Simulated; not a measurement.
# SnSeO (model structure): what the settings do to the optical spectrum, part 2 of 2

How far do the settings move the optical read-outs of SnSeO (model structure)? The cell was made here by substitution or stacking, whether or not such a phase is known.

DFT, PBE, plane-wave PAW, default files, scalar-relativistic, independent-particle optical response without local fields.

So far. Step 4 (Functional PBEsol): The strongest peak goes from 4.34 to 4.29 eV, at about the same cost.

### Step 6. Settings drawn wide (continued)

The absorbance of the free sheet has structure finer than the step of the table below, so its rows give means over 0.25 eV, whole bins alone (the curve runs from 0.3 to 10 eV). Peaks (eV: height): base run 3.100: 4.38, 4.350: 17.5, 5.150: 16.8, 6.400: 15.7, 7.050: 13.9, 8.050: 9.75, 8.750: 10.4; settings drawn wide 3.100: 4.38, 4.350: 17.5, 5.150: 16.8, 6.400: 15.7, 7.050: 13.9, 8.050: 9.75, 8.750: 10.4.

The runs together. Table of absorbance of the free sheet by photon energy; means over each step:

```csv
photon energy (eV),base run (%),settings drawn wide (%)
0.50,1.48,1.48
0.75,0.756,0.756
1.00,0.461,0.461
1.25,0.329,0.329
1.50,0.866,0.866
1.75,2.51,2.51
2.00,1.56,1.56
2.25,1.05,1.05
2.50,2.58,2.58
2.75,3.25,3.25
3.00,3.94,3.94
3.25,2.93,2.93
3.50,2.19,2.19
3.75,3.94,3.94
4.00,8.11,8.11
4.25,16.1,16.1
4.50,14.5,14.5
4.75,11.7,11.7
5.00,15.7,15.7
5.25,14.9,14.9
5.50,10.7,10.7
5.75,10.1,10.1
6.00,11.7,11.7
6.25,14.5,14.5
6.50,14.2,14.2
6.75,9.82,9.82
7.00,12.1,12.1
7.25,9.14,9.14
7.50,8.86,8.86
7.75,7.03,7.03
8.00,8.95,8.95
8.25,7.94,7.94
8.50,8.00,8.00
8.75,9.84,9.84
9.00,6.86,6.86
9.25,6.87,6.87
9.50,7.30,7.30
9.75,6.43,6.43
```

The strongest peak stays at 4.34 eV, at about the same cost.

### Step 7. Coarser mesh, 12×12×1

The spectrum is a sum over the zone, so the mesh is the first thing to converge.

Input file input.yaml:

```yaml
crystal:
  lattice:
    - [3.5472674053, 3.0e-09, 0.0]
    - [-1.7736337053, 3.0720236855, 0.0]
    - [0.0, 0.0, 29.2850772986]
  atoms:
    - { symbol: Sn, position: [0.3333333333, 0.6666666667, 0.3154385991] }
    - { symbol: Se, position: [0.0, 0.0, 0.3729704399] }
    - { symbol: O, position: [0.6666666667, 0.3333333333, 0.2843349438] }
  periodic: [true, true, false]
kpoints:
  mp_grid: { grid: [11, 11, 1] }
scf:
  occupations: { method: fermi_dirac, width: 0.05 }
hamiltonian:
  xc: pbe
  pseudopotentials: { kind: paw }
output:
  optics:
    e_range: [0, 10]
    de: 0.05
    sigma: 0.1
    drude_damping: 0.03
    nscf_kmesh: { grid: [12, 12, 1] }
    bands: { spectra_wanted_up_to: 10 }
```

The run is started by

```
$ dft run input.yaml --threads 4 --pin off --max-ram 8192MiB --backend cpu --events-out ev --progress --plain --runs-dir out
```

Numbers of over 12 decimals in the logs are rounded to 6 here.

The log of the run:

```text
[...]
Crystal: 3 atoms, lattice volume = 319.128 Å³
Basis set: ecut = 420 eV, 6163 PW (Γ)
Bands: 22, of which v1, the nominal top of the filled ones, is band 18 counted from 1 (17 counted from 0)
[...]
k-points: 16 of 121 (time reversal used)
[...]
SCF 1 converged in 13 iterations: F = -12060.133501 eV  dr2 = 4.27e-13
[...]
SCF converged after 13 iterations
Free energy (F): -12060.133501 eV
[...]
Fermi energy:    -5.389407 eV
[...]
(head of the table of spectra)
# intraband_term = drude
# n_periodic_directions = 2
[...]
# eps1_interband_at_0_completed(xx yy zz) = 14.604100 14.604100 1.998648
# k_sum = mesh_cells
# eps2_relative_error = 0.0014
# drude_weight_relative_error = 0.0036
# eps1_interband_at_0_relative_error = 0.0105
# f_sum_interband_n_eff(xx yy zz) = 13.163890 13.163890 13.002157
# f_sum_interband_n_eff_momentum_only(xx yy zz) = 12.181321 12.181321 11.926331
# fermi_ev = -5.413906
# fermi_mp_grid = 12 12 1
# fermi_mp_shift = 0 0 0
# occupation_method = fermi_dirac
# smearing_width_ev = 5e-2
# drude_damping_ev = 3e-2
[...]
# drude_plasma_energy_ev(xx yy zz) = 0.499830 0.499830 0.000000
# f_sum_intraband_n_eff(xx yy zz) = 0.057822 0.057822 0.000000
# f_sum_n_eff(xx yy zz) = 13.221712 13.221712 13.002157 of n_electrons = 36.000000
```

The job ended after 25 s (4 threads of Intel Xeon Platinum 8488C (Sapphire Rapids), shared host; peak memory 1.7 GiB).

This step gave:

```
program's estimate of the k-sum error in Im epsilon : 0.14 %
```

The absorbance of the free sheet has structure finer than the step of the table below, so its rows give means over 0.25 eV, whole bins alone (the curve runs from 0.3 to 10 eV). Peaks (eV: height): base run 3.100: 4.38, 4.350: 17.5, 5.150: 16.8, 6.400: 15.7, 7.050: 13.9, 8.050: 9.75, 8.750: 10.4; coarser mesh, 12×12×1 3.100: 4.38, 4.350: 17.5, 5.150: 16.8, 6.400: 15.7, 7.050: 13.9, 8.050: 9.75, 8.750: 10.4.

The runs together. The absorbance of the free sheet by photon energy; means over each step:

```csv
photon energy (eV),base run (%),"coarser mesh, 12×12×1 (%)"
0.50,1.48,1.47
0.75,0.756,0.756
1.00,0.461,0.461
1.25,0.329,0.330
1.50,0.866,0.865
1.75,2.51,2.51
2.00,1.56,1.56
2.25,1.05,1.05
2.50,2.58,2.58
2.75,3.25,3.25
3.00,3.94,3.94
3.25,2.93,2.93
3.50,2.19,2.19
3.75,3.94,3.93
4.00,8.11,8.11
4.25,16.1,16.1
4.50,14.5,14.5
4.75,11.7,11.7
5.00,15.7,15.7
5.25,14.9,14.9
5.50,10.7,10.7
5.75,10.1,10.1
6.00,11.7,11.7
6.25,14.5,14.5
6.50,14.2,14.2
6.75,9.82,9.82
7.00,12.1,12.1
7.25,9.14,9.14
7.50,8.86,8.86
7.75,7.03,7.03
8.00,8.95,8.95
8.25,7.94,7.93
8.50,8.00,8.00
8.75,9.84,9.85
9.00,6.86,6.86
9.25,6.87,6.87
9.50,7.30,7.30
9.75,6.43,6.43
```

The strongest peak stays at 4.34 eV, in 44 % of the base run's time.

### Step 8. Runs side by side

Missteps, static runs and runs along another axis are left out of this table.

Times are for 4 threads of Intel Xeon Platinum 8488C (Sapphire Rapids), shared host. Results by setting:

```csv
no.,run,strongest absorbance peak (eV),time,memory (GiB)
1,spectrum,4.339,57 s,2.3
2,functional PBEsol,4.286,58 s,2.2
3,settings drawn wide,4.339,60 s,2.2
4,"coarser mesh, 12×12×1",4.339,25 s,1.7
```

### Step 9. Outcome

| Property | Result |
| --- | --- |
| strongest absorbance peak | 4.34 eV |
| peak absorbance | 17.5 % |

**Reading.** In the base run the highest peak of the absorbance, the carriers’ rise at the lowest energies apart, is 17.5 % of normally incident light, at 4.34 eV (E ∥ x, up to 10 eV). The carriers' damping of 0.03 eV is typed, not computed; it shapes the response at the lowest energies. Spin-orbit coupling is left out although heavy atoms are present. In the base run the cell is 29.3 Å high, and the in-plane polarisability is (ε − 1) times that height over 4π; a run in another cell uses its own height. Bands touch or overlap by little at this level, so the carriers are few and their weight hangs on smearing, mesh and functional. The Fermi-Dirac width of 0.05 eV acts as an electron temperature of 580 K in the carriers' term.

[Logs are printed without paths, hosts, clocks, repeated set-up lines and the standing remarks that a program may print on its own settings, such as how far it seeks lower states.]

[Hosts, paths, dates, database ids (printed as entryN), source tags and the programs' standing remarks are cut or masked in the printed files.]
